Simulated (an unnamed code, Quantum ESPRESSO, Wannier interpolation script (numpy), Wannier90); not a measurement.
## Spin Hall response of HfTc

Wanted: a Wannier model of HfTc with spin–orbit coupling and its spin Hall conductivity.

Main program and level: unnamed code; PBE with U = 1 eV on Hf, plane waves, spinors with spin–orbit coupling; Wannier interpolation.

## 1. The starting structure

The structure is cubic, space group Pm-3m (No. 221). Conventional cell: a = 3.270 Å, b = 3.270 Å, c = 3.270 Å, α = 90.00°, β = 90.00°, γ = 90.00°. Nearest to Hf lie 8 Tc at 2.83 Å. Tc has 8 Hf at 2.83 Å nearest. Farther neighbours are not listed.

The cell is taken from the Crystallography Open Database. 

## 2. The state with spin–orbit coupling

A spin Hall current needs spin–orbit coupling here, so the states are spinors from the start. The run fixes the density and the energy scale for the windows of the Wannier step. A path through the zone is solved too, as a test for the model.

File input.yaml:

```yaml
crystal:
  lattice:
    - [3.27, 0.0, 0.0]
    - [0.0, 3.27, 0.0]
    - [0.0, 0.0, 3.27]
  atoms:
    - { symbol: Hf, position: [0.0, 0.0, 0.0] }
    - { symbol: Tc, position: [0.5, 0.5, 0.5] }
kpoints:
  mp_grid: { grid: [7, 7, 7] }
  band_path:
    path:
      - [0.0, 0.0, 0.0]
      - [0.0, 0.5, 0.0]
      - [0.5, 0.5, 0.0]
      - [0.0, 0.0, 0.0]
      - [0.5, 0.5, 0.5]
      - [0.0, 0.5, 0.0]
    npoints: 15
scf:
  occupations: { method: fermi_dirac, width: 0.05 }
  n_extra_bands: 27
  max_iter: 120
  mixing: { algorithm: anderson, beta: 0.05 }
hamiltonian:
  xc: pbe
  hubbard: { sites: [{ species: Hf, l: d, u_eff: 1.0 }], double_counting: amf }
magnetization:
  noncollinear: true
  spin_orbit: true
output:
  write_bands: true
  eigenvalues: true
checkpoint:
  write: ck
```

The run is started by

```
> dft run input.yaml --threads 2 --pin off --max-ram 6144MiB --backend cpu --events-out ev --progress --plain --runs-dir out
```

Numbers of over 12 decimals in the logs are rounded to 6 here.

What it wrote:

```text
Hf: projections on atomic orbitals take those of the free atom [Kr 4d10] 4f14 5s2 5p6 5d2 6s2, of charge +0.00 (hamiltonian.pseudopotentials.projection_atoms); the dataset's partial waves leave at most 1.3e-6 of an orbital's norm unspanned inside its sphere
Tc: projections on atomic orbitals take those of the free atom [Ar 3d10] 4s2 4p6 4d5 5s2, of charge +0.00 (hamiltonian.pseudopotentials.projection_atoms); the dataset's partial waves leave at most 1.6e-8 of an orbital's norm unspanned inside its sphere
scf.n_extra_bands = 27 over 41 filled bands (N_el = 41.0): the run solves 68 bands
Engine: dft, aarch64-unknown-linux-gnu
Pseudopotentials: kind: paw_fr
Pseudopotential: Hf, paw_fr, valence charge 26, recommended cutoff 420 eV (normal), Hf.paw#standard-fr
Pseudopotential: Tc, paw, valence charge 15, recommended cutoff 500 eV (normal), Tc.paw
Functional definition: PBE
  parameter kappa = 0.804
  parameter beta = 0.066725
  exchange = pbe_x(kappa = kappa, mu = beta*pi^2/3)
  correlation = pbe_c(beta = beta)
non-collinear run that drives no moment, with spin-orbit: no starting moment large enough to seed its density (crystal.atoms[].spin), no starting occupations that ask for one, no magnetisation constraint and no magnetic field, so the semilocal B_xc is pinned to zero
Crystal: 2 atoms, lattice volume = 34.966 Å³
Basis set: ecut = 500 eV, 895 PW (Γ)
Bands: 68, of which v1, the nominal top of the filled ones, is band 41 counted from 1 (40 counted from 0)
Symmetry: 48 space group operations + 48 with time reversal
Magnetic group: BNS 221.93 (UNI 1595), of the structure as read, at distance tolerance 3.3e-5 Å
k-points: 20 of 343
Projection manifold: j_resolved (fully-relativistic pseudo-atomic orbitals)
Non-local potential: Hf, projectors of the file, l = 0: 3, l = 1: 4, l = 2: 4, l = 3: 6
Non-local potential: Tc, projectors of the file, resolved by j, l = 0: 3, l = 1: 6, l = 2: 4, l = 3: 4
PAW form: soft (Blöchl's): semilocal exchange-correlation on the pseudo side does not see the compensation charge
PAW one-centre angular grid: Hf, 590 points (default); XC on 64 Gauss nodes
PAW one-centre angular grid: Tc, 590 points (default); XC on 96 Gauss nodes
Initial density: superposition of atomic densities (chi_scale 0.1, normalization cell, long waves kept (reshape's long-wave potential 0.00 eV rms))
Initial wavefunctions: pseudopotential atomic-orbital guess
Functional: x = pbe(κ = 0.804, μ = 0.219515), c = pbe(β = 0.066725)
SCF iter   1: F=—  HF=-21139.983340 eV  |F-HF|=—  |Δ(HF+E_count)|=         —  Δρ=9.03e-2  dr2=3.88e0  dr2_m=0.00e0 (ungated)  ethr=3.10e-3  |M|=0.00e0 ∫|m|=0.00e0 μB  |m|>n=0.0e0 m-floor=0.0e0 τ_xc=0.0e0  β_m=0.05  ⟨swp⟩=5.0  Hψ=7472  notcnv=0  defer=278
preconditioner: auto → Kerker (q_TF=auto, 2.802 Å⁻¹)  [metal: Δε(μ)=0.035 eV  Ē_g=24.729 eV  σ=0.050 eV  W_gap=0.17  n_scr=18 (ndim 8)  ℏωp=37.2 eV  f_vac=0.000  D(μ)=1.72/eV (n_scr^D=18)]
spin=Noncollinear: Kerker preconditioning applied to the charge; magnetization (m_x, m_y, m_z) channels mix plain (no charge-response kernel on spin).
SCF iter   2: F=—  HF=-21139.852332 eV  |F-HF|=—  |Δ(HF+E_count)|=   1.31e-1  Δρ=8.13e-2  dr2=3.01e0  dr2_m=0.00e0 (ungated)  ethr=3.10e-3  |M|=0.00e0 ∫|m|=0.00e0 μB  |m|>n=0.0e0 m-floor=0.0e0 τ_xc=0.0e0  β_m=0.05  ⟨swp⟩=1.0  Hψ=1580  notcnv=0  defer=284  κ⁻¹=1.0e0(r=1)
SCF iter   3: F=—  HF=-21139.415115 eV  |F-HF|=—  |Δ(HF+E_count)|=   4.37e-1  Δρ=2.88e-2  dr2=1.32e-1  dr2_m=0.00e0 (ungated)  ethr=3.10e-3  |M|=0.00e0 ∫|m|=0.00e0 μB  |m|>n=0.0e0 m-floor=0.0e0 τ_xc=0.0e0  β_m=0.05  ⟨swp⟩=2.0  Hψ=1408  notcnv=0  defer=284  κ⁻¹=6.7e-6(r=2)
SCF iter   4: F=—  HF=-21139.405349 eV  |F-HF|=—  |Δ(HF+E_count)|=   9.77e-3  Δρ=2.46e-2  dr2=9.61e-2  dr2_m=0.00e0 (ungated)  ethr=3.23e-4  |M|=0.00e0 ∫|m|=0.00e0 μB  |m|>n=0.0e0 m-floor=0.0e0 τ_xc=0.0e0  β_m=0.05  ⟨swp⟩=1.2  Hψ=1531  notcnv=0  defer=388  κ⁻¹=3.8e-6(r=3)
SCF iter   5: F=—  HF=-21139.408661 eV  |F-HF|=—  |Δ(HF+E_count)|=   3.31e-3  Δρ=5.63e-3  dr2=5.12e-3  dr2_m=0.00e0 (ungated)  ethr=2.34e-4  |M|=0.00e0 ∫|m|=0.00e0 μB  |m|>n=0.0e0 m-floor=0.0e0 τ_xc=0.0e0  β_m=0.05  ⟨swp⟩=2.0  Hψ=1967  notcnv=0  defer=388  κ⁻¹=1.9e-6(r=4)
SCF iter   6: F=—  HF=-21139.395906 eV  |F-HF|=—  |Δ(HF+E_count)|=   1.28e-2  Δρ=4.65e-3  dr2=7.57e-3  dr2_m=0.00e0 (ungated)  ethr=1.25e-5  |M|=0.00e0 ∫|m|=0.00e0 μB  |m|>n=0.0e0 m-floor=0.0e0 τ_xc=0.0e0  β_m=0.05  ⟨swp⟩=2.0  Hψ=1592  notcnv=0  defer=388  κ⁻¹=2.2e-7(r=5)
SCF iter   7: F=—  HF=-21139.393478 eV  |F-HF|=—  |Δ(HF+E_count)|=   2.43e-3  Δρ=5.21e-3  dr2=9.13e-3  dr2_m=0.00e0 (ungated)  ethr=1.25e-5  |M|=0.00e0 ∫|m|=0.00e0 μB  |m|>n=0.0e0 m-floor=0.0e0 τ_xc=0.0e0  β_m=0.05  ⟨swp⟩=3.0  Hψ=2056  notcnv=0  defer=388  κ⁻¹=4.6e-8(r=6)
SCF iter   8: F=—  HF=-21139.397025 eV  |F-HF|=—  |Δ(HF+E_count)|=   3.55e-3  Δρ=6.47e-3  dr2=1.56e-2  dr2_m=0.00e0 (ungated)  ethr=1.25e-5  |M|=0.00e0 ∫|m|=0.00e0 μB  |m|>n=0.0e0 m-floor=0.0e0 τ_xc=0.0e0  β_m=0.05  ⟨swp⟩=2.0  Hψ=1248  notcnv=0  defer=388  κ⁻¹=3.6e-8(r=7)
SCF iter   9: F=—  HF=-21139.389364 eV  |F-HF|=—  |Δ(HF+E_count)|=   7.66e-3  Δρ=4.81e-4  dr2=6.24e-5  dr2_m=0.00e0 (ungated)  ethr=1.25e-5  |M|=0.00e0 ∫|m|=0.00e0 μB  |m|>n=0.0e0 m-floor=0.0e0 τ_xc=0.0e0  β_m=0.05  ⟨swp⟩=2.0  Hψ=1896  notcnv=0  defer=388  κ⁻¹=3.1e-10(r=7)
SCF iter  10: F=—  HF=-21139.389294 eV  |F-HF|=—  |Δ(HF+E_count)|=   7.00e-5  Δρ=6.48e-4  dr2=1.05e-4  dr2_m=0.00e0 (ungated)  ethr=1.52e-7  |M|=0.00e0 ∫|m|=0.00e0 μB  |m|>n=0.0e0 m-floor=0.0e0 τ_xc=0.0e0  β_m=0.05  ⟨swp⟩=2.2  Hψ=1815  notcnv=0  defer=388  κ⁻¹=5.8e-9(r=7)
SCF iter  11: F=—  HF=-21139.389370 eV  |F-HF|=—  |Δ(HF+E_count)|=   7.58e-5  Δρ=1.00e-4  dr2=2.02e-6  dr2_m=0.00e0 (ungated)  ethr=1.52e-7  |M|=0.00e0 ∫|m|=0.00e0 μB  |m|>n=0.0e0 m-floor=0.0e0 τ_xc=0.0e0  β_m=0.05  ⟨swp⟩=2.0  Hψ=1786  notcnv=0  defer=388  κ⁻¹=5.0e-9(r=7)
SCF iter  12: F=—  HF=-21139.389335 eV  |F-HF|=—  |Δ(HF+E_count)|=   3.55e-5  Δρ=1.18e-4  dr2=5.10e-6  dr2_m=0.00e0 (ungated)  ethr=4.92e-9  |M|=0.00e0 ∫|m|=0.00e0 μB  |m|>n=0.0e0 m-floor=0.0e0 τ_xc=0.0e0  β_m=0.05  ⟨swp⟩=3.0  Hψ=2028  notcnv=0  defer=388  κ⁻¹=3.6e-8(r=7)
SCF iter  13: F=—  HF=-21139.389326 eV  |F-HF|=—  |Δ(HF+E_count)|=   8.58e-6  Δρ=5.58e-5  dr2=9.36e-7  dr2_m=0.00e0 (ungated)  ethr=4.92e-9  |M|=0.00e0 ∫|m|=0.00e0 μB  |m|>n=0.0e0 m-floor=0.0e0 τ_xc=0.0e0  β_m=0.05  ⟨swp⟩=3.0  Hψ=1962  notcnv=0  defer=388  κ⁻¹=1.6e-8(r=7)
SCF iter  14: F=—  HF=-21139.389326 eV  |F-HF|=—  |Δ(HF+E_count)|=   5.89e-7  Δρ=3.02e-5  dr2=1.39e-7  dr2_m=0.00e0 (ungated)  ethr=2.28e-9  |M|=0.00e0 ∫|m|=0.00e0 μB  |m|>n=0.0e0 m-floor=0.0e0 τ_xc=0.0e0  β_m=0.05  ⟨swp⟩=2.0  Hψ=1706  notcnv=0  defer=388  κ⁻¹=1.4e-8(r=7)
SCF iter  15: F=—  HF=-21139.389327 eV  |F-HF|=—  |Δ(HF+E_count)|=   1.23e-6  Δρ=2.67e-5  dr2=2.80e-7  dr2_m=0.00e0 (ungated)  ethr=2.44e-10  |M|=0.00e0 ∫|m|=0.00e0 μB  |m|>n=0.0e0 m-floor=0.0e0 τ_xc=0.0e0  β_m=0.05  ⟨swp⟩=10.8  Hψ=6651  notcnv=0  κ⁻¹=3.0e-7(r=7)
SCF iter  16: F=—  HF=-21139.389326 eV  |F-HF|=—  |Δ(HF+E_count)|=   4.09e-7  Δρ=3.49e-6  dr2=3.50e-9  dr2_m=0.00e0 (ungated)  ethr=2.44e-10  |M|=0.00e0 ∫|m|=0.00e0 μB  |m|>n=0.0e0 m-floor=0.0e0 τ_xc=0.0e0  β_m=0.05  ⟨swp⟩=2.0  Hψ=4025  notcnv=0  κ⁻¹=2.7e-6(r=7)
SCF iter  17: F=—  HF=-21139.389326 eV  |F-HF|=—  |Δ(HF+E_count)|=   8.29e-8  Δρ=3.02e-6  dr2=2.21e-9  dr2_m=0.00e0 (ungated)  ethr=8.53e-12  |M|=0.00e0 ∫|m|=0.00e0 μB  |m|>n=0.0e0 m-floor=0.0e0 τ_xc=0.0e0  β_m=0.05  ⟨swp⟩=3.4  Hψ=2600  notcnv=0  κ⁻¹=2.8e-8(r=7)
SCF iter  18: F=—  HF=-21139.389326 eV  |F-HF|=—  |Δ(HF+E_count)|=   3.58e-7  Δρ=1.78e-6  dr2=5.76e-10  dr2_m=0.00e0 (ungated)  ethr=5.39e-12  |M|=0.00e0 ∫|m|=0.00e0 μB  |m|>n=0.0e0 m-floor=0.0e0 τ_xc=0.0e0  β_m=0.05  ⟨swp⟩=4.4  Hψ=3392  notcnv=0  κ⁻¹=2.0e-8(r=7)
SCF iter  19: F=—  HF=-21139.389326 eV  |F-HF|=—  |Δ(HF+E_count)|=   3.93e-8  Δρ=1.52e-6  dr2=3.62e-10  dr2_m=0.00e0 (ungated)  ethr=1.40e-12  |M|=0.00e0 ∫|m|=0.00e0 μB  |m|>n=0.0e0 m-floor=0.0e0 τ_xc=0.0e0  β_m=0.05  ⟨swp⟩=4.2  Hψ=2989  notcnv=0  κ⁻¹=4.5e-7(r=7)
SCF iter  20: F=-21139.389326 eV  HF=-21139.389326 eV  |F-HF|=7.06e-8  |Δ(HF+E_count)|=   1.58e-8  Δρ=1.39e-6  dr2=2.62e-10  dr2_m=0.00e0 (ungated)  ethr=1.00e-12  |M|=0.00e0 ∫|m|=0.00e0 μB  |m|>n=0.0e0 m-floor=0.0e0 τ_xc=0.0e0  ⟨swp⟩=4.0  Hψ=2824  notcnv=0
SCF 1 converged in 20 iterations: F = -21139.389326 eV  dr2 = 2.62e-10
  greatest PAW one-centre occupation: 0.999 electrons in one spin orbital (limit 2), on the Hf atom at site 0 (counted from 0), in its partial waves of l = 0
NSCF: frozen V_eff on 76 k-points
SCF converged after 20 iterations
Stability not checked: this state was not tested for a lower state beside it, because the mixer in use, unlike msr1, does not test its closes by its own steps (another_mixer; see scf.mixing.algorithm and scf.lower_state_search)
Magnetization: |M| = 0.0000 μB,  M = (+0.0000, +0.0000, +0.0000) μB
Absolute magnetization: 0.0000 μB (∫|m|)
  site 0: m = (+0.0000, +0.0000, +0.0000) μB, |m| = 0.0000 μB  (R = 1.17 Å)
  site 1: m = (+0.0000, +0.0000, +0.0000) μB, |m| = 0.0000 μB  (R = 1.17 Å)
Free energy (F): -21139.389326 eV
Harris-Foulkes:  -21139.389326 eV  (|F-HF|=7.06e-8)
Internal energy: -21139.372692 eV  (E = F + TS)
E sigma→0 (E₀):  -21139.381009 eV
Entropy (-TS):   -0.016634 eV (-8.317 meV/atom)
Fermi energy:    21.282262 eV
--- Per-component energies (eV) ---
  E_band       = 40.446800
  E_kinetic    = 1050.994573
  E_local      = -6129.788247  (includes V_loc(G=0)·N_el)
  E_nonlocal   = -959.246935
  E_hartree    = 2670.517601
  E_xc         = -540.224650
  E_vxc        = -562.316089  (∫ρ·V_xc dr)
  E_hubbard    = -0.006165  (on-site DFT+U / exact-exchange correction)
  E_vhub       = -0.012330  (the Hubbard potential's part of the band-sum identity)
  E_paw        = -10225.739760  (= ΣΔE_a)
  E_vpaw       = 1299.780235  (= ΣTr[D̂ρ^β])
  E_aug_tail   = -0.000029  (compensation charges beyond the density's cutoff)
  E_ewald      = -7005.879079
  E_smearing   = -0.016634  (= −TS)
  E_closure    = 0.000000  (closes the sum)
  Σ components = -21139.389326   (vs F -21139.389326, Δ=0.00e0)
DFT+U double counting: amf (around mean field; hamiltonian.hubbard.double_counting)
--- Hubbard shell moments (per corrected site; Tr N, ν in electrons; μ in μ_B) ---
  shell 0: Tr N=3.1443  μ_S=(-0.0000, -0.0000, +0.0000)  μ_L=(+0.0000, -0.0000, +0.0000)  μ=(+0.0000, -0.0000, +0.0000)  ν=0.0344 (axis n/a)
--- Band table (eV; the first three rows and the last of 20) ---
  k-point 0: bands = [... 37 lower, 21.0539, 21.0539, 21.0539, 21.2600, 21.2600, 24.7272, 24.7272, 24.7272, ... 23 higher]
  k-point 1: bands = [... 37 lower, 20.9949, 21.0919, 21.0919, 21.3140, 21.3140, 24.1802, 24.1802, 24.8881, ... 23 higher]
  k-point 2: bands = [... 37 lower, 20.9010, 21.0733, 21.0733, 21.6275, 21.6275, 22.9085, 22.9085, 24.5966, ... 23 higher]
  k-point 19: bands = [... 37 lower, 20.4298, 20.5055, 20.5055, 20.5388, 20.5388, 23.3517, 23.3517, 23.3616, ... 23 higher]
Occupation matrices written to <dir>
```

Wall time 35 s (2 threads of Arm Neoverse V1, shared host); peak memory 0.72 GiB; 69 s of CPU time.

In the SCF lines HF is the Harris–Foulkes energy and dr2 the Hartree energy of the density residual, in eV; the loop may stop once dr2 is under the threshold and the program's other checks hold. Hψ counts applications of the Hamiltonian.

Read from the output:

```yaml
fermi_energy: 21.28 eV
```

The run, held to time reversal, converged; its Fermi energy lies at 21.28 eV on this program's zero.

## 3. The Wannier set

Hall sums need up to millions of k-points, far too many to solve directly. Wannier functions carry the Hamiltonian from a coarse mesh to any point. States in the frozen window are kept exactly on the mesh, and the wide outer window gives the s and p orbitals states to project on.

Trial orbitals: Hf 6s, Hf 6p, Hf 5d, Tc 5s, Tc 5p and Tc 4d (36 spinor functions). The windows are counted from the Fermi energy of the run before: outer to 36.9 eV above it, frozen to 3.0 eV.

input.yaml, the sections that differ from step 2:

```yaml
kpoints:
  mp_grid: { grid: [7, 7, 7] }
checkpoint:
  read: ck
output:
  wannier:
    kmesh: [4, 4, 4]
    projections:
      - { species: Hf, l: s, shell: 6 }
      - { species: Hf, l: p, shell: 6 }
      - { species: Hf, l: d, shell: 5 }
      - { species: Tc, l: s, shell: 5 }
      - { species: Tc, l: p, shell: 5 }
      - { species: Tc, l: d, shell: 4 }
    seedname: w
    disentanglement: { window: [14.31, 58.22], frozen_window: [14.31, 24.28] }
# crystal, scf, hamiltonian, magnetization: as in step 2
```

What it wrote:

```text
[...]
Hf: the file doesn't list 6p, so it is added from the neutral free atom; the dataset's partial waves leave at most 3.7e-3 of an orbital's norm unspanned inside its sphere
[...]
Tc: the file doesn't list 5p, so it is added from the neutral free atom; the dataset's partial waves leave at most 5.0e-8 of an orbital's norm unspanned inside its sphere
[...]
Crystal: 2 atoms, lattice volume = 34.966 Å³
Basis set: ecut = 500 eV, 895 PW (Γ)
Bands: 68, of which v1, the nominal top of the filled ones, is band 41 counted from 1 (40 counted from 0)
Symmetry: 48 space group operations + 48 with time reversal
[...]
k-points: 20 of 343
Projection manifold: j_resolved (fully-relativistic pseudo-atomic orbitals)
[...]
Stability of the state it starts from, as read at its close in the noncollinear treatment: not read, because the mixer in use, unlike msr1, does not test its closes by its own steps (another_mixer)
[...]
iter 1 solved again at ethr=1.33e-8 eV; its pass at ethr=3.10e-3 eV (dr2=5.46e-6 eV) is discarded
[...]
SCF iter   2: F=-21139.389326 eV  HF=-21139.389326 eV  |F-HF|=5.38e-8  |Δ(HF+E_count)|=   4.88e-7  Δρ=1.56e-6  dr2=4.63e-10  dr2_m=0.00e0 (ungated)  ethr=1.00e-12  |M|=0.00e0 ∫|m|=0.00e0 μB  |m|>n=0.0e0 m-floor=0.0e0 τ_xc=0.0e0  ⟨swp⟩=8.1  Hψ=5580  notcnv=0
SCF 1 converged in 2 iterations: F = -21139.389326 eV  dr2 = 4.63e-10
[...]
NSCF: frozen V_eff on 12 k-points
WARN: eigensolver did not converge (k=10): 2 band(s) unlocked after 20 sweeps at ethr=2.10e-12 eV (storage-precision floor; scheduled 1.00e-12 eV) (lowest unlocked band 66, counted from 0; max residual 2.09e-5 eV among the unlocked bands, 2.09e-5 eV over every band; other slots of this pass that fall short are told together in one closing line; warning suppressed until the next SCF loop or pass starts)
WARN: eigensolver did not converge in 2 slots of this pass, the one above among them; of largest residual over every band (k=11): 2 band(s) unlocked (lowest unlocked band 66, counted from 0; max residual 3.30e-2 eV among the unlocked bands, 3.30e-2 eV over every band); of lowest unlocked band (k=10): band 66
the Wannier pass solved 12 of the 64 points of its mesh, and has the states at the others by symmetry: states obtained by the crystal's operations at points that were solved too leave a residual of 5.99e-13 eV (read by the count's bands and the next), within 5.56e-6 eV
[...]
SCF converged after 2 iterations
[...]
Magnetization: |M| = 0.0000 μB,  M = (+0.0000, +0.0000, +0.0000) μB
Absolute magnetization: 0.0000 μB (∫|m|)
  site 0: m = (+0.0000, +0.0000, +0.0000) μB, |m| = 0.0000 μB  (R = 1.17 Å)
  site 1: m = (+0.0000, +0.0000, +0.0000) μB, |m| = 0.0000 μB  (R = 1.17 Å)
Free energy (F): -21139.389326 eV
[...]
Internal energy: -21139.372692 eV  (E = F + TS)
E sigma→0 (E₀):  -21139.381009 eV
Entropy (-TS):   -0.016634 eV (-8.317 meV/atom)
Fermi energy:    21.282263 eV
[...]
DFT+U double counting: amf (around mean field; hamiltonian.hubbard.double_counting)
--- Hubbard shell moments (per corrected site; Tr N, ν in electrons; μ in μ_B) ---
  shell 0: Tr N=3.1443  μ_S=(-0.0000, -0.0000, +0.0000)  μ_L=(-0.0000, -0.0000, +0.0000)  μ=(-0.0000, -0.0000, +0.0000)  ν=0.0344 (axis n/a)
--- Band table (eV; the first three rows and the last of 20) ---
  k-point 0: bands = [... 37 lower, 21.0539, 21.0539, 21.0539, 21.2600, 21.2600, 24.7272, 24.7272, 24.7272, ... 23 higher]
  k-point 1: bands = [... 37 lower, 20.9949, 21.0919, 21.0919, 21.3140, 21.3140, 24.1802, 24.1802, 24.8881, ... 23 higher]
  k-point 2: bands = [... 37 lower, 20.9010, 21.0733, 21.0733, 21.6275, 21.6275, 22.9085, 22.9085, 24.5966, ... 23 higher]
  k-point 19: bands = [... 37 lower, 20.4298, 20.5055, 20.5055, 20.5388, 20.5388, 23.3518, 23.3518, 23.3616, ... 23 higher]
Occupation matrices written to <dir>
```

The job ended after 45 s (2 threads; peak memory 0.9 GiB; 87 s of CPU time).

The run warns that some states missed the solver's threshold; the test on the path below shows whether that reached the model.

The run wrote the overlaps, projections and energies for the next step.

(Continued in part 2 of 2.)

[Logs and program files are shortened in this print: banners, set-up blocks, solver, clock and traceback lines can be left out without a mark of their own.]

[Logs are printed without paths, hosts, clocks, repeated set-up lines and the standing remarks that a program may print on its own settings, such as how far it seeks lower states.]

[Hosts, paths, dates, database ids (printed as entryN), source tags and the programs' standing remarks are cut or masked in the printed files.]

[Where a cell is said to come from a database of computed structures, the database is the Materials Project.]

[Lattice constants of own cells that a recipe calls measured were typed without a cited source.]

[This study's Quantum ESPRESSO runs used version 7.5.]
